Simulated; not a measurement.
# Y_Al in Al2O3 (R-3c), charge 0, part 2 of 2

How does the lattice of Al2O3 (R-3c) respond to Y_Al at charge 0, and which states lie at the filling edge? The model is a cell of 80 host atoms with 1 Al taken out and 1 Y put in.

Plane-wave PAW DFT, PBEsol; relaxation and single points of a defect supercell.

So far: Starting point; Relaxation, PBEsol.

## Step 3: Single point

Level of this step: plane-wave PAW DFT, PBEsol; single point of a neutral defect supercell on the structure relaxed with PBEsol; PAW set soft_1.

Defect states can disperse in a cell of this size, so the energy is taken again at a 2×2×2 shifted mesh, on the relaxed structure. This run also reports how far each state near the gap is spread.

The sampling is now a 2×2×2 shifted mesh.

q0.point/input.yaml

```yaml
crystal:
  checkpoint: "../q0.relax.run"
  host: checkpoint
basis:
  ecutwfc: 420
  xc_grid: 2
hamiltonian:
  xc: pbesol
  pseudopotentials: { kind: paw, paw: { folder: soft_1 }, xc_functional: pbe }
kpoints:
  mp_grid: { grid: [2, 2, 2], shift: [0.5, 0.5, 0.5] }
scf:
  occupations: { method: fermi_dirac, width: 0.01 }
  max_iter: 60
output:
  forces: true
  eigenvalues: true
  charged_corrections:
    epsilon: [3.29, 3.29, 3.26]
    static_epsilon: [9.66, 9.66, 11.75]
    defect_position: [0.426023, 0.426023, 0.426023]
  eigenstates: { localisation: true }
  populations: true
  band_densities: [{ bands: [v1, v1] }, { bands: [c1, c1] }]
  write_density: true
  write_potential: true
  volumetric_format: npy
  elf: true
checkpoint:
  read: "../q0.relax.run"
  write: "../q0.point.run"
  compress: false
  write_wavefunctions: false
  write_every: 100000
```

The run is started by

```
dft run input.yaml --threads 4 --pin off --max-ram 7536MiB --backend cpu --events-out ev --progress --plain --runs-dir out
```

Numbers of over 12 decimals in the logs are rounded to 6 here.

Output:

```text
[...]
Warning: at least one further symmetry operation maps every atom of the structure, as the run holds it, onto an atom to within 2.02e-5 (fractional), and is not used: no operation is sought that the atoms, as the run holds them, miss by more than 2.00e-5, [...]
crystal.checkpoint: the structure is that of <dir>, a `relax` run, at its step 6: its result, under pbesol at a charge of 0 e; 80 atoms read, 0 with a starting moment; crystal.structure_sha256 for this input is
[...]
Crystal: 80 atoms, lattice volume = 684.717 Å³
Basis set: ecut = 420 eV, 13355 PW (Γ), exchange–correlation on 144×144×144 points (8 copies of the dense FFT grid, shifted against one another)
Bands: 276, of which v1, the nominal top of the filled ones, is band 196 counted from 1 (195 counted from 0)
Symmetry: 1 space group operations
[...]
k-points: 4 of 8 (time reversal used)
[...]
iter 1 solved again at ethr=1.77e-7 eV; its pass at ethr=3.10e-3 eV (dr2=6.93e-4 eV) is discarded
[...]
SCF iter   6: F=-47100.774752 eV  HF=-47100.774752 eV  |F-HF|=3.19e-9  |Δ(HF+E_count)|=   7.53e-8  Δρ=1.14e-6  dr2=7.26e-9  ethr=2.55e-11  ⟨swp⟩=6.0  Hψ=6039  notcnv=0
SCF 1 converged in 6 iterations: F = -47100.774752 eV  dr2 = 7.26e-9
[...]
SCF converged after 6 iterations
Free energy (F): -47100.774752 eV
[...]
Internal energy: -47100.774752 eV  (E = F + TS)
E sigma→0 (E₀):  -47100.774752 eV
Fermi energy:    11.096892 eV
[...]
--- Forces (eV/Å), atoms counted from 1 ---
  atom   1  Al     0.00006282    -0.00010265     0.00409000
  atom   2  Y     -0.00029744     0.00023348     0.02260794
  [... 15 atoms left out ...]
  atom  18  O     -0.00500644     0.00575389     0.00590435
  [... 1 atom left out ...]
  atom  20  O     -0.01330884     0.00640035    -0.02344888
  [... 4 atoms left out ...]
  atom  25  O      0.00776401     0.00170097     0.00588421
  atom  26  O      0.01258600     0.00864020    -0.02357040
  [... 20 atoms left out ...]
  atom  47  O     -0.00269664    -0.00701984     0.00556653
  [... 1 atom left out ...]
  atom  49  O      0.00085144    -0.01542868    -0.02371836
  [... 3 atoms left out ...]
  atom  53  Al    -0.00259932     0.00043498     0.00626068
  [... 9 atoms left out ...]
  atom  63  Al     0.00111568    -0.00298048     0.00644430
  [... 17 atoms left out ...]
  max |Σ_I F_I| component: 4.56e-6 eV/Å
--- Band table (eV) ---
[...]
[... further k-points left out ...]
--- Löwdin populations: 80 sites ---
  site symbol       q [e]
     0     Al      1.7614
     1      Y      9.9070
  [... 15 atoms left out ...]
    17      O      6.7479
  [... 1 atom left out ...]
    19      O      6.7208
  [... 4 atoms left out ...]
    24      O      6.7479
    25      O      6.7208
  [... 20 atoms left out ...]
    46      O      6.7479
  [... 1 atom left out ...]
    48      O      6.7207
  [... 3 atoms left out ...]
    52     Al      1.7526
  [... 9 atoms left out ...]
    62     Al      1.7526
  [... 17 atoms left out ...]
  spilling = 0.007727 (of n_electrons = 392.000000)
--- Band densities, each state counted as filled ---
  window                                       electrons  max residual (eV)  cut levels
  bands: [v1, v1]                               2.000000            5.9e-10           0
  bands: [c1, c1]                               2.000000             7.6e-5           0
```

Wall time 3.2 min (4 threads of AMD EPYC 7571, shared host); peak memory 3.6 GiB; 12 min of CPU time.

The column dr2 measures how far the density is from self-consistency, as an energy; F and HF (Harris–Foulkes) agree once it is small.

Under PBEsol at a 2×2×2 shifted mesh the largest force component on this structure is 0.02 eV/Å.

States next to the filling edge at the first k-point, on the run's own zero (eigenstates.tsv). The participation number counts the atoms that a state is spread over, of 80; bands count from 0.

| spin | band | energy (eV) | occupation | participation | largest share on | share |
| --- | --- | --- | --- | --- | --- | --- |
| both | 190 | 7.591 | 2.00 | 30.4 | O40 | 0.06 |
| both | 191 | 7.650 | 2.00 | 41.0 | O76 | 0.04 |
| both | 192 | 7.726 | 2.00 | 17.7 | O47 | 0.13 |
| both | 193 | 7.726 | 2.00 | 43.6 | O9 | 0.05 |
| both | 194 | 7.966 | 2.00 | 20.3 | O79 | 0.08 |
| both | 195 | 8.008 | 2.00 | 18.7 | O49 | 0.09 |
| both | 196 | 14.186 | 0.00 | 76.7 | Y2 | 0.02 |
| both | 197 | 15.060 | 0.00 | 3.6 | Y2 | 0.51 |
| both | 198 | 15.063 | 0.00 | 3.6 | Y2 | 0.51 |
| both | 199 | 15.172 | 0.00 | 4.4 | Y2 | 0.46 |
| both | 200 | 15.690 | 0.00 | 77.8 | O16 | 0.02 |

Under PBEsol at the first k-point of a 2×2×2 shifted mesh, the highest filled state is spread over 19 of 80 atoms, and the lowest empty one, 6.18 eV above it, is spread over 77 of 80 atoms.

Valence electrons by atom (Löwdin), nearest atoms first, with the excess over far atoms of the same element, which can also hold differences between inequivalent host sites (the log counts sites from 0):

| atom | distance from the centre (Å) | electrons | excess |
| --- | --- | --- | --- |
| Y2 | 0.32 | 9.907 | - |
| O47 | 2.06 | 6.748 | -0.027 |
| O18 | 2.06 | 6.748 | -0.027 |
| O25 | 2.06 | 6.748 | -0.027 |
| O49 | 2.16 | 6.721 | -0.054 |
| O26 | 2.16 | 6.721 | -0.054 |
| O20 | 2.16 | 6.721 | -0.054 |
| Al1 | 2.61 | 1.761 | 0.019 |

Smooth density of the highest filled band in the ac plane at fractional y = 0.426, through the centre, with atoms of Y and O and Al within 0.45 Å of it.

Ten steps, logarithmic in the rise over the least value, from '_' (0.00 Å⁻³) to '@' (0.10 Å⁻³), each cell a mean:
```
______________________________________....________________
______________......__________________..::..______________
______________..::..____________________....______________
________....____....______________________________________
______..--==--::__________....______________________....__
______::++####++..______..::::::..__________________::--::
::::....==##@@##::::..__::====--::..____......______..--==
::----__::++####%%##++::..==++--....____..::--::______..::
__::::..__....++@@@@##==....----..________..--::..________
______________::**%%##++--____....____________......______
________________::======--..______________________________
________..__________--++++==..____________________________
________..::..::..__--++**++--......__......______________
________..::::::--::..--..==**==::::..__::::..____________
__________..::..----..__::++##**--::::__..::::..__________
____________..__..::..__..::++++--....____......__________
______________________..::==--::..________________________
..______________________--**##++--..____________________..
..______________..______::++####++::____..::::..________..
::::..________..::::..__::++####==..____..==++--..______..
......______....::--::__..--**%%##==..__..--++==::________
______________........____..--++++==::______..::..________
______________________________..::::..____________________
__________________________________________________________
```
Columns run along a (10.3 Å), rows up along c (10.3 Å). Atoms in or near the plane, at fractional coordinates: Y at (0.44, 0.44), O at (0.03, 0.22), O at (0.28, 0.13), Al at (0.42, 0.93), O at (0.02, 0.72), O at (0.25, 0.66), Al at (0.93, 0.43), O at (0.53, 0.21), O at (0.77, 0.13), Al at (0.92, 0.93), O at (0.53, 0.72), O at (0.78, 0.62).

Smooth density of the lowest empty band in the ac plane at fractional y = 0.426, through the centre, with atoms of Y and O and Al within 0.45 Å of it.

Ten steps, logarithmic in the rise over the least value, from '0' (0.00 Å⁻³) to '9' (0.14 Å⁻³), each cell a mean:
```
21111000011112221110000121122
11000000012111221110000011111
11000000002332332111000001111
11100000011234443211210001111
11100000011112343322222110000
10110022001002112322111221001
42012134302115652121000111003
33112234412323775111023301101
01002222211454344111114530110
10011211122467643222211330011
11111122246568876532221000112
21110012357867887642112221122
21100001367776788752001232122
21100000258997766653010133212
22100000147997775554210023321
22111000025787366444321023322
11111110013444224433332122111
10111000011101212222222221002
53000000000003542111000011014
43100002310001332000024310101
01001001331000012111014530010
10011100121001011222211220011
11111110000011111222211000112
11111100111122211111111211222
```
Columns run along a (10.3 Å), rows up along c (10.3 Å). Atoms in or near the plane, at fractional coordinates: Y at (0.44, 0.44), O at (0.03, 0.22), O at (0.28, 0.13), Al at (0.42, 0.93), O at (0.02, 0.72), O at (0.25, 0.66), Al at (0.93, 0.43), O at (0.53, 0.21), O at (0.77, 0.13), Al at (0.92, 0.93), O at (0.53, 0.72), O at (0.78, 0.62).

ELF in the ac plane at fractional y = 0.426, through the centre, with atoms of Y and O and Al within 0.45 Å of it. It is the smooth field of the valence electrons, not physical close to the nuclei.

Values, 13 rows by 16 columns, each cell a mean:
```
0.28 0.18 0.16 0.56 0.48 0.19 0.04 0.06 0.26 0.16 0.15 0.54 0.44 0.17 0.04 0.06
0.11 0.16 0.09 0.36 0.70 0.41 0.11 0.06 0.12 0.19 0.11 0.43 0.74 0.41 0.10 0.07
0.41 0.08 0.17 0.38 0.29 0.18 0.29 0.60 0.36 0.08 0.06 0.16 0.28 0.20 0.30 0.65
0.77 0.43 0.33 0.80 0.77 0.37 0.38 0.78 0.76 0.43 0.15 0.64 0.73 0.36 0.36 0.77
0.77 0.73 0.23 0.59 0.77 0.73 0.21 0.49 0.79 0.75 0.23 0.57 0.77 0.76 0.31 0.40
0.14 0.22 0.12 0.12 0.30 0.33 0.30 0.14 0.22 0.29 0.13 0.13 0.50 0.78 0.60 0.09
0.16 0.07 0.18 0.39 0.17 0.44 0.79 0.76 0.29 0.04 0.19 0.36 0.20 0.20 0.20 0.09
0.20 0.21 0.14 0.60 0.65 0.26 0.65 0.71 0.75 0.12 0.16 0.63 0.66 0.31 0.06 0.03
0.16 0.09 0.07 0.21 0.53 0.30 0.15 0.43 0.53 0.13 0.06 0.24 0.57 0.34 0.20 0.35
0.69 0.23 0.10 0.42 0.43 0.16 0.41 0.72 0.56 0.19 0.13 0.44 0.41 0.16 0.39 0.76
0.79 0.69 0.20 0.68 0.81 0.66 0.26 0.70 0.76 0.68 0.21 0.69 0.80 0.66 0.25 0.67
0.46 0.57 0.21 0.30 0.71 0.80 0.48 0.18 0.58 0.66 0.25 0.31 0.72 0.80 0.48 0.13
0.07 0.05 0.10 0.16 0.19 0.49 0.48 0.11 0.07 0.08 0.10 0.13 0.20 0.51 0.46 0.11
```
Columns run along a (10.3 Å), rows up along c (10.3 Å). Atoms in or near the plane, at fractional coordinates: Y at (0.44, 0.44), O at (0.03, 0.22), O at (0.28, 0.13), Al at (0.42, 0.93), O at (0.02, 0.72), O at (0.25, 0.66), Al at (0.93, 0.43), O at (0.53, 0.21), O at (0.77, 0.13), Al at (0.92, 0.93), O at (0.53, 0.72), O at (0.78, 0.62).

From the caveats of place-levels on the PBEsol run of this state at a 2×2×2 shifted mesh, each cut to its opening words:

- charge 0: its alignment with the host at atomic sites is doubtful: the mean over the far sites moves by -0.0841 eV from their farther parts to their nearer, more than [...]
- charge 0: its displacements don't fall off away from the defect: farther atoms stand 0.019 Å off the host's places

## Step 4: Summary of results

| Quantity | Value |
| --- | --- |
| charge | 0 |
| total moment | none, the run has no spin polarisation |
| energy gained in the first finished relaxation of this state as set up | 7.64 eV, from the randomly displaced start |
| largest displacement from the ideal sites | 0.32 Å |
| neighbours of Y2 | O 2.06, O 2.06, O 2.06, O 2.29, O 2.29, O 2.29 Å |
| move of Y2 off its site | 0.32 Å |
| highest filled state at the first k-point | spread over 19 of 80 atoms |
| lowest empty state at the first k-point | 6.18 eV above it, spread over 77 of 80 atoms |

At charge 0 the cell relaxes by 7.64 eV from its start (a figure that depends in part on that start) in its first finished relaxation; after the last one (PBEsol) atoms stand up to 0.32 Å from the ideal sites; at the first k-point the highest filled state is spread over 19 of 80 atoms and the lowest empty one lies 6.18 eV above it. place-levels (PBEsol) holds charge 0 at 0 μB, and puts (+1/0) at 0.00 eV (with band filling) and (0/−1) at 6.04 eV (with band filling) above the valence top, with a gap of 6.04 eV. The energy fell by 7.636 eV from the randomly displaced start; against the sites as typed, O49 ends farthest off, by 0.32 Å. Keep in mind: PBEsol makes the gap too small and tends to spread out bound carriers.

[Logs are printed without paths, hosts, clocks, repeated set-up lines and the standing remarks that a program may print on its own settings, such as how far it seeks lower states.]

[Hosts, paths, dates, database ids (printed as entryN), source tags and the programs' standing remarks are cut or masked in the printed files.]

[A defect's name tells the site on which it was built; relaxed atoms can leave that site.]

[For some hosts the program warned that the k-mesh of the response run may be too coarse for force constants and the static dielectric constant; such warnings are not shown here.]
